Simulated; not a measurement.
WSeS sheet (P3m1):

```
W Se S
1.0
     3.25227    0.00000    0.00000
     1.62614    2.81655    0.00000
     0.00000    0.00000   30.28792
W Se S
1 1 1
Cartesian
  1.6261 0.9388 9.5002
  0.0000 0.0000 11.2130
  0.0000 0.0000 7.9628
```

**Question.** How large are the leading components of χ(2) far below the gap, by density functional theory with PBE, without spin-orbit coupling?

**Answer.** By program:

```tsv
component	unnamed code, PBE, with local fields (nm·pm/V)
xxy	17.3
xxz	1.4
yyy	17.3
yyz	1.4
zzz	0.1
```

Sizes are given without sign. The space group P3m1 has no centre of inversion. A semilocal gap that is too small makes χ(2) too large.

Note: cells built here by substitution need not match a known phase.

Wall times of the underlying runs (PBE, WSeS, 3 atoms, k-mesh 9×9×1, cutoff 420 eV), all on 4 threads of AMD EPYC 7R13 (Zen 3), shared host:

| run | wall time |
| --- | --- |
| cell relaxation | 7.1 s |
| SCF and bands | 5.1 s |
| dielectric response | 8.5 min |

[Logs are printed without paths, hosts, clocks, repeated set-up lines and the standing remarks that a program may print on its own settings, such as how far it seeks lower states.]
